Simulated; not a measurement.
# Charge state 0 of O_i (8-fold void) in SiO2 (P3_221), part 4 of 4

One charge state (0) of a self-interstitial in SiO2 (P3_221), run in a cell of 72 host atoms with 1 O put in.

Plane-wave PAW DFT, PBEsol, HSE06 and PBE0; relaxation and single points of a defect supercell.

So far. Step 5 (Levels and charges at this geometry): Under HSE06 at the zone centre alone, the highest filled state is spread over 3 of 73 atoms, and the lowest empty one, 6.90 eV above it, is spread over 68 of 73 atoms.

## 6. Single point on the relaxed structure

Level of this step: plane-wave PAW DFT, HSE06; single point of a supercell; PAW set soft_1.

The energy is taken again at one point at (¼, ¼, ¼), on the same structure.

The sampling is now one point at (¼, ¼, ¼).

q0.hybq/input.yaml

```yaml
crystal:
  checkpoint: "../q0.hrelax.run"
  host: checkpoint
basis:
  ecutwfc: 420
  xc_grid: 2
hamiltonian:
  xc: hse06
  pseudopotentials: { kind: paw, paw: { folder: soft_1 } }
kpoints:
  mp_grid: { grid: [1, 1, 1], shift: [0.25, 0.25, 0.25] }
scf:
  occupations: { method: fermi_dirac, width: 0.01 }
  max_iter: 80
output:
  forces: true
  charged_corrections:
    epsilon: [2.49, 2.49, 2.52]
    static_epsilon: [4.63, 4.63, 4.85]
    defect_position: [1.0, 0.17373, 0.416667]
  eigenvalues: true
checkpoint:
  read: "../q0.hrelax.run"
  write: "../q0.hybq.run"
  compress: false
  write_wavefunctions: false
  write_every: 100000
```

On the command line:

```console
dft run input.yaml --threads 8 --pin off --max-ram 18841MiB --backend cpu --events-out ev --progress --plain --runs-dir out
```

Numbers of over 12 decimals in the logs are rounded to 6 here.

Output:

```text
[...]
Warning: kpoints.mp_grid.shift: disabling space-group detection — at a shift other than 0 and half a step a hybrid functional's run that is held to the crystal's symmetry can end above its lowest state, and by default nothing tells of it, so the full k-mesh [...]
[...]
Crystal: 73 atoms, lattice volume = 923.038 Å³
Basis set: ecut = 420 eV, 18049 PW (Γ), exchange–correlation on 144×144×150 points (8 copies of the dense FFT grid, shifted against one another)
Bands: 268, of which v1, the nominal top of the filled ones, is band 195 counted from 1 (194 counted from 0)
Symmetry: 1 space group operations
k-points: 1
[...]
SCF iter   4: F=-43140.125838 eV  HF=-43140.125973 eV  |F-HF|=1.36e-4  |Δ(HF+E_count)|=   2.50e-3  Δρ=1.99e-4  dr2=2.65e-4  ethr=5.74e-8  ⟨swp⟩=5.0  Hψ=1396  notcnv=0  defer=7
SCF 1 stopped early in 4 iterations: F = -43140.125838 eV  dr2 = 2.65e-4
[...]
Frozen-core exchange: fock
[...]
E sigma→0 (E₀):  -43148.429259 eV
Fermi energy:    5.758703 eV
[...]
--- Forces (eV/Å), atoms counted from 1 ---
  atom   1  Si    -0.00423812    -0.00678937    -0.00621344
  atom   2  Si     0.00386582     0.00176683    -0.00253478
  [... 1 atom left out ...]
  atom   4  O     -0.00546721    -0.01442643    -0.01710853
  [... 2 atoms left out ...]
  atom   7  O      0.00841858     0.00740759    -0.00043531
  [... 3 atoms left out ...]
  atom  11  Si    -0.00050340    -0.00221851     0.00067375
  [... 3 atoms left out ...]
  atom  15  O     -0.00169102     0.01001651     0.00504179
  [... 23 atoms left out ...]
  atom  39  Si     0.00362685    -0.00121360     0.00123866
  [... 3 atoms left out ...]
  atom  43  O      0.00564569     0.00865906    -0.00210347
  [... 1 atom left out ...]
  atom  45  O     -0.00093588     0.00104997    -0.01039329
  [... 7 atoms left out ...]
  atom  53  O      0.00049531    -0.00681293    -0.00359636
  [... 5 atoms left out ...]
  atom  59  O     -0.00640375     0.00022251    -0.00106308
  [... 13 atoms left out ...]
  atom  73  O      0.00523584     0.00749122     0.00631385
  max |Σ_I F_I| component: 3.79e-4 eV/Å
--- Band table (eV) ---
[...]
[key lines of the parts left out:]
Free energy (F): -43148.429259 eV
```

It took 1.8 min on 8 threads of Arm Neoverse V2, shared host; peak memory 2.8 GiB.

Under HSE06 at one point at (¼, ¼, ¼) the largest force component on this structure is 0.03 eV/Å. Filled and empty levels lie 7.57 eV apart.

## 7. Single point, PBE0

PBE0 on the same structure is run to see how far the result rests on the functional; the sampling changes too, to the zone centre alone, so differences hold both changes.

The sampling is now the zone centre alone.

q0.hyb2/input.yaml, as its differences from q0.hybq/input.yaml of step 6:

```diff
@@ -7,6 +7,6 @@
 hamiltonian:
-  xc: hse06
+  xc: pbe0
   pseudopotentials: { kind: paw, paw: { folder: soft_1 } }
 kpoints:
-  mp_grid: { grid: [1, 1, 1], shift: [0.25, 0.25, 0.25] }
+  mp_grid: { grid: [1, 1, 1] }
 scf:
@@ -23,3 +23,3 @@
   read: "../q0.hrelax.run"
-  write: "../q0.hybq.run"
+  write: "../q0.hyb2.run"
   compress: false
```

Output:

```text
[...]
Warning: checkpoint.read: hamiltonian.xc differs: saved hse06, current pbe0; the SCF iterates under this deck's functional from the saved state
Warning: checkpoint.read: where the exact-exchange loop starts from the saved orbitals it accepts no state on its first cycle, because this run solves another Hamiltonian than the state is shown to have been converged in: a small first step does not show that [...]
[...]
Crystal: 73 atoms, lattice volume = 923.038 Å³
Basis set: ecut = 420 eV, 18049 PW (Γ), exchange–correlation on 144×144×150 points (8 copies of the dense FFT grid, shifted against one another)
Bands: 268, of which v1, the nominal top of the filled ones, is band 195 counted from 1 (194 counted from 0)
Symmetry: 1 space group operations
[...]
k-points: 1
[...]
Frozen-core exchange: fock
[...]
E sigma→0 (E₀):  -43156.920877 eV
Fermi energy:    5.398758 eV
[...]
--- Forces (eV/Å), atoms counted from 1 ---
  atom   1  Si    -0.00082344    -0.00699266    -0.01114833
  atom   2  Si     0.00252715    -0.00107538    -0.00242967
  [... 1 atom left out ...]
  atom   4  O      0.00575232     0.00142852    -0.00242820
  [... 2 atoms left out ...]
  atom   7  O      0.00646074    -0.00122754     0.00166469
  [... 3 atoms left out ...]
  atom  11  Si    -0.00154957    -0.00216107     0.00166044
  [... 3 atoms left out ...]
  atom  15  O     -0.00326828     0.00627007    -0.00317129
  [... 23 atoms left out ...]
  atom  39  Si     0.00018306    -0.00136635     0.00008392
  [... 3 atoms left out ...]
  atom  43  O      0.00507063     0.00146096     0.00360236
  [... 1 atom left out ...]
  atom  45  O     -0.00340152     0.00436783     0.00277528
  [... 7 atoms left out ...]
  atom  53  O     -0.00299704    -0.00407965     0.00094230
  [... 5 atoms left out ...]
  atom  59  O     -0.00304198    -0.00319788    -0.00420786
  [... 13 atoms left out ...]
  atom  73  O     -0.00146929    -0.00608533    -0.00298270
  max |Σ_I F_I| component: 3.43e-4 eV/Å
--- Band table (eV) ---
[...]
[key lines of the parts left out:]
Free energy (F): -43156.920877 eV
```

The job ended after 43 s (8 threads; peak memory 2.3 GiB).

Under PBE0 at the zone centre alone the largest force component on this structure is 0.01 eV/Å. Filled and empty levels lie 7.68 eV apart, against 6.90 eV under HSE06 at the same k-points.

## 8. Summary of results

| Quantity | Value |
| --- | --- |
| charge | 0 |
| total moment | none, the run has no spin polarisation |
| energy gained in the first finished relaxation of this state as set up | 5.60 eV, from the start as set up |
| largest displacement from the places given at the start (HSE06) | 1.59 Å, counted against the far atoms |
| neighbours of O73 (HSE06) | O 1.42, Si 1.65, Si 2.41, O 2.43, O 2.66, O 2.72 Å |
| highest filled state at the first k-point | spread over 3 of 73 atoms |
| lowest empty state at the first k-point | 6.90 eV above it, spread over 68 of 73 atoms |

In words: At charge 0 the cell relaxes by 5.60 eV from its start (a figure that depends in part on that start) in its first finished relaxation; after the last one (HSE06) atoms stand up to 1.59 Å from the places given at the start; at the first k-point the highest filled state is spread over 3 of 73 atoms and the lowest empty one lies 6.90 eV above it. The energy fell by 5.597 eV from the randomly displaced start; against the sites as typed, O73 ends farthest off, by 1.53 Å, once the mean shift is taken out. O73 ends 1.54 Å from where it was put, so the defect's name tells the start alone. Under HSE06, first to last step the energy falls by 0.205 eV; the largest move, 0.07 Å, is that of O35. Fixed occupations did not converge here, and a width of 0.01 eV did. What this leaves open: sampling at the zone centre alone can move energies of charged and open-shell states by tenths of an eV or more in cells of this size; the structures are those of HSE06.

[Logs are printed without paths, hosts, clocks, repeated set-up lines and the standing remarks that a program may print on its own settings, such as how far it seeks lower states.]

[Hosts, paths, dates, database ids (printed as entryN), source tags and the programs' standing remarks are cut or masked in the printed files.]

[A defect's name tells the site on which it was built; relaxed atoms can leave that site.]

[For some hosts the program warned that the k-mesh of the response run may be too coarse for force constants and the static dielectric constant; such warnings are not shown here.]
